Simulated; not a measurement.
**The antisite C_Zn in CaZnC2O6 (R-3) at charge +2**

One charge state (+2) of a antisite in CaZnC2O6 (R-3), run in a cell of 80 host atoms with 1 Zn taken out and 1 C put in.

Calculated with an electronic-structure code; plane-wave PAW DFT, PBEsol; relaxation and single points of a defect supercell at fixed charge in a uniform background.

Report form: the programs' logs are mostly left out.

## Step 1: The starting structure

The cell holds 80 atoms: 8 Ca, 7 Zn, 17 C and 48 O. Its edges and angles: a = 11.991 Å, b = 11.991 Å, c = 11.991 Å, α = 47.3°, β = 47.3°, γ = 47.3°. It derives from CaZnC2O6 (space group R-3). Nearest the centre at fractional (0.250, 0.250, 0.750): C12 at 0.00 Å, O15 at 2.10 Å, O19 at 2.10 Å, O18 at 2.10 Å, O20 at 2.10 Å, O17 at 2.10 Å, O16 at 2.10 Å, C34 at 3.03 Å. The cell carries charge +2.

Screening for the image-charge correction: ε∞ = (3.38, 3.38, 2.61), ε0 = (10.54, 10.54, 8.61), from a response run on this crystal (DFPT, PBEsol) at that run's own cell.

The cell's shortest repeat is 9.6 Å.

Spin is on, and the cell's moment is fixed at 2 μB.

## Step 2: Geometry, PBEsol

Each atom starts 0.05 Å or so off its site in a random direction: a symmetric start keeps its symmetry, and would miss off-centre moves and Jahn–Teller distortions. Forces are taken at one point at (¼, ¼, ¼). The cell holds 2 electrons fewer than the neutral one, with a uniform background that keeps it neutral on the whole. The moment is locked at 2 μB to get this spin state; other moments, where tried, are runs of their own.

qp2_M2.relax/input.yaml

```yaml
crystal:
  lattice:
    - [4.80970327, 2.77688344, 10.62710257]
    - [-4.80970327, 2.77688344, 10.62710257]
    - [0.0, -5.55376699, 10.62710255]
  atoms:
    - { symbol: Ca, position: [0.0, 0.0, 0.0] }
    - { symbol: Zn, position: [0.25, 0.25, 0.25] }
    - { symbol: C, position: [0.37886208, 0.37886208, 0.37886208] }
    - { symbol: C, position: [0.12113792, 0.12113792, 0.12113792] }
    - { symbol: O, position: [0.36525568, 0.01819241, 0.25096024] }
    - { symbol: O, position: [0.25096024, 0.36525568, 0.01819241] }
    - { symbol: O, position: [0.01819241, 0.25096024, 0.36525568] }
    - { symbol: O, position: [0.13474432, 0.48180759, 0.24903976] }
    - { symbol: O, position: [0.24903976, 0.13474432, 0.48180759] }
    - { symbol: O, position: [0.48180759, 0.24903976, 0.13474432] }
    - { symbol: Ca, position: [0.0, 0.0, 0.5] }
    - { symbol: C, position: [0.25, 0.25, 0.75] }
    - { symbol: C, position: [0.37886208, 0.37886208, 0.87886208] }
    - { symbol: C, position: [0.12113792, 0.12113792, 0.62113792] }
    - { symbol: O, position: [0.36525568, 0.01819241, 0.75096024] }
    - { symbol: O, position: [0.25096024, 0.36525568, 0.51819241] }
    - { symbol: O, position: [0.01819241, 0.25096024, 0.86525568] }
    - { symbol: O, position: [0.13474432, 0.48180759, 0.74903976] }
    - { symbol: O, position: [0.24903976, 0.13474432, 0.98180759] }
    - { symbol: O, position: [0.48180759, 0.24903976, 0.63474432] }
    - { symbol: Ca, position: [0.0, 0.5, 0.0] }
    - { symbol: Zn, position: [0.25, 0.75, 0.25] }
    - { symbol: C, position: [0.37886208, 0.87886208, 0.37886208] }
    - { symbol: C, position: [0.12113792, 0.62113792, 0.12113792] }
    - { symbol: O, position: [0.36525568, 0.51819241, 0.25096024] }
    - { symbol: O, position: [0.25096024, 0.86525568, 0.01819241] }
    - { symbol: O, position: [0.01819241, 0.75096024, 0.36525568] }
    - { symbol: O, position: [0.13474432, 0.98180759, 0.24903976] }
    - { symbol: O, position: [0.24903976, 0.63474432, 0.48180759] }
    - { symbol: O, position: [0.48180759, 0.74903976, 0.13474432] }
    - { symbol: Ca, position: [0.0, 0.5, 0.5] }
    - { symbol: Zn, position: [0.25, 0.75, 0.75] }
    - { symbol: C, position: [0.37886208, 0.87886208, 0.87886208] }
    - { symbol: C, position: [0.12113792, 0.62113792, 0.62113792] }
    - { symbol: O, position: [0.36525568, 0.51819241, 0.75096024] }
    - { symbol: O, position: [0.25096024, 0.86525568, 0.51819241] }
    - { symbol: O, position: [0.01819241, 0.75096024, 0.86525568] }
    - { symbol: O, position: [0.13474432, 0.98180759, 0.74903976] }
    - { symbol: O, position: [0.24903976, 0.63474432, 0.98180759] }
    - { symbol: O, position: [0.48180759, 0.74903976, 0.63474432] }
    - { symbol: Ca, position: [0.5, 0.0, 0.0] }
    - { symbol: Zn, position: [0.75, 0.25, 0.25] }
    - { symbol: C, position: [0.87886208, 0.37886208, 0.37886208] }
    - { symbol: C, position: [0.62113792, 0.12113792, 0.12113792] }
    - { symbol: O, position: [0.86525568, 0.01819241, 0.25096024] }
    - { symbol: O, position: [0.75096024, 0.36525568, 0.01819241] }
    - { symbol: O, position: [0.51819241, 0.25096024, 0.36525568] }
    - { symbol: O, position: [0.63474432, 0.48180759, 0.24903976] }
    - { symbol: O, position: [0.74903976, 0.13474432, 0.48180759] }
    - { symbol: O, position: [0.98180759, 0.24903976, 0.13474432] }
    - { symbol: Ca, position: [0.5, 0.0, 0.5] }
    - { symbol: Zn, position: [0.75, 0.25, 0.75] }
    - { symbol: C, position: [0.87886208, 0.37886208, 0.87886208] }
    - { symbol: C, position: [0.62113792, 0.12113792, 0.62113792] }
    - { symbol: O, position: [0.86525568, 0.01819241, 0.75096024] }
    - { symbol: O, position: [0.75096024, 0.36525568, 0.51819241] }
    - { symbol: O, position: [0.51819241, 0.25096024, 0.86525568] }
    - { symbol: O, position: [0.63474432, 0.48180759, 0.74903976] }
    - { symbol: O, position: [0.74903976, 0.13474432, 0.98180759] }
    - { symbol: O, position: [0.98180759, 0.24903976, 0.63474432] }
    - { symbol: Ca, position: [0.5, 0.5, 0.0] }
    - { symbol: Zn, position: [0.75, 0.75, 0.25] }
    - { symbol: C, position: [0.87886208, 0.87886208, 0.37886208] }
    - { symbol: C, position: [0.62113792, 0.62113792, 0.12113792] }
    - { symbol: O, position: [0.86525568, 0.51819241, 0.25096024] }
    - { symbol: O, position: [0.75096024, 0.86525568, 0.01819241] }
    - { symbol: O, position: [0.51819241, 0.75096024, 0.36525568] }
    - { symbol: O, position: [0.63474432, 0.98180759, 0.24903976] }
    - { symbol: O, position: [0.74903976, 0.63474432, 0.48180759] }
    - { symbol: O, position: [0.98180759, 0.74903976, 0.13474432] }
    - { symbol: Ca, position: [0.5, 0.5, 0.5] }
    - { symbol: Zn, position: [0.75, 0.75, 0.75] }
    - { symbol: C, position: [0.87886208, 0.87886208, 0.87886208] }
    - { symbol: C, position: [0.62113792, 0.62113792, 0.62113792] }
    - { symbol: O, position: [0.86525568, 0.51819241, 0.75096024] }
    - { symbol: O, position: [0.75096024, 0.86525568, 0.51819241] }
    - { symbol: O, position: [0.51819241, 0.75096024, 0.86525568] }
    - { symbol: O, position: [0.63474432, 0.98180759, 0.74903976] }
    - { symbol: O, position: [0.74903976, 0.63474432, 0.98180759] }
    - { symbol: O, position: [0.98180759, 0.74903976, 0.63474432] }
  host:
    repeats: [2, 2, 2]
    atoms:
      - { symbol: Ca, position: [0.0, 0.0, 0.0] }
      - { symbol: Zn, position: [0.5, 0.5, 0.5] }
      # ... 8 more atoms of the perfect host
total_charge: 2
basis:
  ecutwfc: 420
  xc_grid: 2
hamiltonian:
  xc: pbesol
kpoints:
  mp_grid: { grid: [1, 1, 1], shift: [0.25, 0.25, 0.25] }
magnetization:
  spin_polarized: true
  initial_magnetization: 2
  spin_locking: { lock_magnetization: hard }
scf:
  occupations: { method: fixed }
  max_iter: 60
output:
  forces: true
  charged_corrections:
    epsilon: [3.38, 3.38, 2.61]
    static_epsilon: [10.54, 10.54, 8.61]
    defect_position: [0.25, 0.25, 0.75]
relax:
  f_tol: 0.02
  max_steps: 80
  random_displacement: { amplitude: 0.05, seed: 1661 }
checkpoint:
  write: "../qp2_M2.relax.run"
  compress: false
  write_wavefunctions: true
  write_every: 100000
```

Command:

```sh
$ dft run input.yaml --threads 4 --pin off --max-ram 7536MiB --backend cpu --events-out ev --progress --plain --runs-dir out
```

The job ended after 2.7 min (4 threads of Intel Xeon 6975P-C (Granite Rapids), shared host; peak memory 2.9 GiB).

The program's message: “Error: did not converge after 60 iterations: dr2 = 6.54e-2 (threshold 1.00e-4), under the density mixer `msr1`, which `scf.mixing.algorithm: auto` chose by the deck's other keys (type `scf.mixing.algo …”

## Step 3: Relaxing the atoms

The mend: a small smearing, so that levels that cross can share an electron.

qp2_M2.relax_smeared/input.yaml, as its differences from qp2_M2.relax/input.yaml of step 2:

```diff
@@ -105,3 +105,3 @@
 scf:
-  occupations: { method: fixed }
+  occupations: { method: fermi_dirac, width: 0.01 }
   max_iter: 60
@@ -118,3 +118,3 @@
 checkpoint:
-  write: "../qp2_M2.relax.run"
+  write: "../qp2_M2.relax_smeared.run"
   compress: false
```

The job ended after 5.1 min (4 threads; peak memory 3.5 GiB).

Relaxation path:

```tsv
step	energy less that of the first step (eV)	largest force component (eV/Å)
1	0.0000	4.9576
2	-1.4590	2.1878
3	-3.0628	1.9435
4	-3.9081	2.1814
5	-4.6486	4.5210
6	-5.6582	2.2811
7	-6.0222	0.3585
8	-5.8604	0.8568
9	-6.1278	0.1514
10	-6.1368	0.1100
11	-6.1452	0.1000
12	-6.1470	0.0214
13	-6.1473	0.0197
```

Relaxation step 8 was tried and not accepted.

The atoms that moved most (Å, from the sites as typed, ahead of the random displacement, the mean shift of all atoms taken out):

```tsv
atom	dx	dy	dz	length
C12	-0.754	0.277	-0.332	0.869
O47	-0.113	-0.391	0.248	0.477
O20	0.169	-0.080	0.418	0.458
O17	0.070	0.380	0.241	0.455
O18	0.137	0.025	-0.416	0.438
O15	0.079	-0.146	-0.366	0.402
O46	0.281	0.177	-0.205	0.390
O16	-0.289	-0.239	0.078	0.383
```

The largest force component ends at 0.0197 eV/Å, within the tolerance of 0.02 eV/Å. The energy fell by 6.15 eV, counted from the randomly displaced start.

Neighbours of C12 at the end:

```tsv
atom	distance (Å)
O16	1.369
O17	1.380
O18	1.386
C53	2.383
C34	2.431
C3	2.540
O75	2.637
O29	2.896
O15	2.902
```

Among the atoms that came to bonding distance: O16–C12 1.37 Å (from 2.10); O17–C12 1.38 Å (from 2.10); O18–C12 1.39 Å (from 2.10).

## Step 4: Single point

Defect states can disperse in a cell of this size, so the energy is taken again at a 2×2×2 shifted mesh, on the relaxed structure. This run also reports how far each state near the gap is spread, and the spin density at the nuclei.

The sampling is now a 2×2×2 shifted mesh.

qp2_M2.point/input.yaml

```yaml
crystal:
  checkpoint: "../qp2_M2.relax_smeared.run"
  host: checkpoint
total_charge: 2
basis:
  ecutwfc: 420
  xc_grid: 2
hamiltonian:
  xc: pbesol
kpoints:
  mp_grid: { grid: [2, 2, 2], shift: [0.5, 0.5, 0.5] }
magnetization:
  spin_polarized: true
  initial_magnetization: 2
  spin_locking: { lock_magnetization: hard }
scf:
  occupations: { method: fermi_dirac, width: 0.01 }
  max_iter: 60
output:
  forces: true
  eigenvalues: true
  charged_corrections:
    epsilon: [3.38, 3.38, 2.61]
    static_epsilon: [10.54, 10.54, 8.61]
    defect_position: [0.25, 0.25, 0.75]
  eigenstates: { localisation: true }
  populations: true
  efg: {}
checkpoint:
  read: "../qp2_M2.relax_smeared.run"
  write: "../qp2_M2.point.run"
  compress: false
  write_wavefunctions: false
  write_every: 100000
```

Elapsed: 1.8 min, on 4 threads; peak memory 5.8 GiB; 6.9 min of CPU time.

Under PBEsol at a 2×2×2 shifted mesh the largest force component on this structure is 0.05 eV/Å.

From eigenstates.tsv, first k-point; energies on the run's zero. The participation number counts the atoms that a state is spread over, of 80; bands count from 0.

```tsv
spin	band	energy (eV)	occupation	participation	largest share on	share
down	250	4.942	1.00	15.9	O39	0.10
down	251	4.965	1.00	19.1	O68	0.10
down	252	5.018	1.00	12.8	O38	0.13
down	253	5.275	1.00	15.0	O15	0.16
down	254	5.352	1.00	20.9	O19	0.12
down	255	5.380	1.00	35.1	O15	0.06
down	256	5.463	0.09	32.5	O68	0.06
down	257	5.498	0.00	22.3	O19	0.09
down	258	5.508	0.00	28.7	O57	0.07
down	259	8.285	0.00	3.1	C12	0.55
down	260	9.460	0.00	18.8	C34	0.16
up	254	5.242	1.00	11.9	O19	0.19
up	255	5.309	1.00	34.2	O15	0.06
up	256	5.389	1.00	29.4	O5	0.06
up	257	5.407	1.00	21.2	O66	0.09
up	258	5.429	1.00	32.2	O9	0.05
up	259	6.397	1.00	3.7	C12	0.48
up	260	9.420	0.00	18.1	C34	0.16
up	261	9.804	0.00	37.7	C34	0.08
up	262	9.963	0.00	18.0	C34	0.17
up	263	10.004	0.00	7.1	C3	0.30
up	264	10.245	0.00	30.8	C53	0.12
```

Löwdin populations of the atoms near the centre, and their excess over far atoms of the same element, which can also hold differences between inequivalent host sites (the log counts sites from 0):

```tsv
atom	distance from the centre (Å)	electrons	excess
C12	0.87	3.463	0.167
O17	1.69	6.286	-0.348
O18	1.77	6.298	-0.336
O16	1.97	6.340	-0.294
O19	2.32	6.526	-0.108
O15	2.41	6.546	-0.088
O20	2.42	6.537	-0.097
C3	2.82	3.286	-0.011
```

The largest moments in the atoms' spheres: C12 0.29, O18 0.05, O16 0.05, O19 0.04, O20 0.03, O49 0.03 μB.

Isotropic hyperfine couplings from the contact spin densities (Fermi contact term with core polarisation, no dipolar part), the largest:

```tsv
atom	isotope	distance from the centre (Å)	contact spin density (e/Å³)	A (MHz)
C12	13C	0.87	3.32	276.4
O17	17O	1.69	1.05	-47.3
O18	17O	1.77	0.529	-23.7
C53	13C	2.95	0.272	22.7
C3	13C	2.82	0.0835	7.0
C34	13C	2.96	0.0586	4.9
O15	17O	2.41	0.108	-4.9
O80	17O	3.95	0.0762	-3.4
O20	17O	2.42	0.0716	-3.2
O19	17O	2.32	0.0670	-3.0
```

## Step 5: Outcome

```
charge                                                                 : +2
total moment                                                           : 2.00 μB, locked in the input
energy over the lowest state of this charge, uncorrected               : 1.61 eV
energy gained in the first finished relaxation of this state as set up : 6.15 eV, from the randomly displaced start
largest displacement from the ideal sites                              : 0.87 Å
neighbours of C12                                                      : O 1.37, O 1.38, O 1.39, C 2.38, C 2.43, C 2.54 Å
move of C12 off its site                                               : 0.87 Å
states at the filling edge                                             : filled in part
```

At charge +2 the cell relaxes by 6.15 eV from its start (a figure that depends in part on that start) in its first finished relaxation; after the last one (PBEsol) atoms stand up to 0.87 Å from the ideal sites. Another run of this charge, with another spin or start, lies 1.61 eV lower under PBEsol at a 2×2×2 shifted mesh, so this is not the ground state. The energy fell by 6.147 eV from the randomly displaced start; against the sites as typed, C12 ends farthest off, by 0.87 Å, once the mean shift is taken out. C12 ends 0.87 Å from where it was put, so the defect's name tells the start alone. Under PBEsol at a 2×2×2 shifted mesh, some levels at the filling edge are filled in part, under a smearing of 0.01 eV. Fixed occupations did not converge here, and a width of 0.01 eV did. What this leaves open: PBEsol makes the gap too small and tends to spread out bound carriers.

[Logs are printed without paths, hosts, clocks, repeated set-up lines and the standing remarks that a program may print on its own settings, such as how far it seeks lower states.]

[Hosts, paths, dates, database ids (printed as entryN), source tags and the programs' standing remarks are cut or masked in the printed files.]

[A defect's name tells the site on which it was built; relaxed atoms can leave that site.]

[For some hosts the program warned that the k-mesh of the response run may be too coarse for force constants and the static dielectric constant; such warnings are not shown here.]
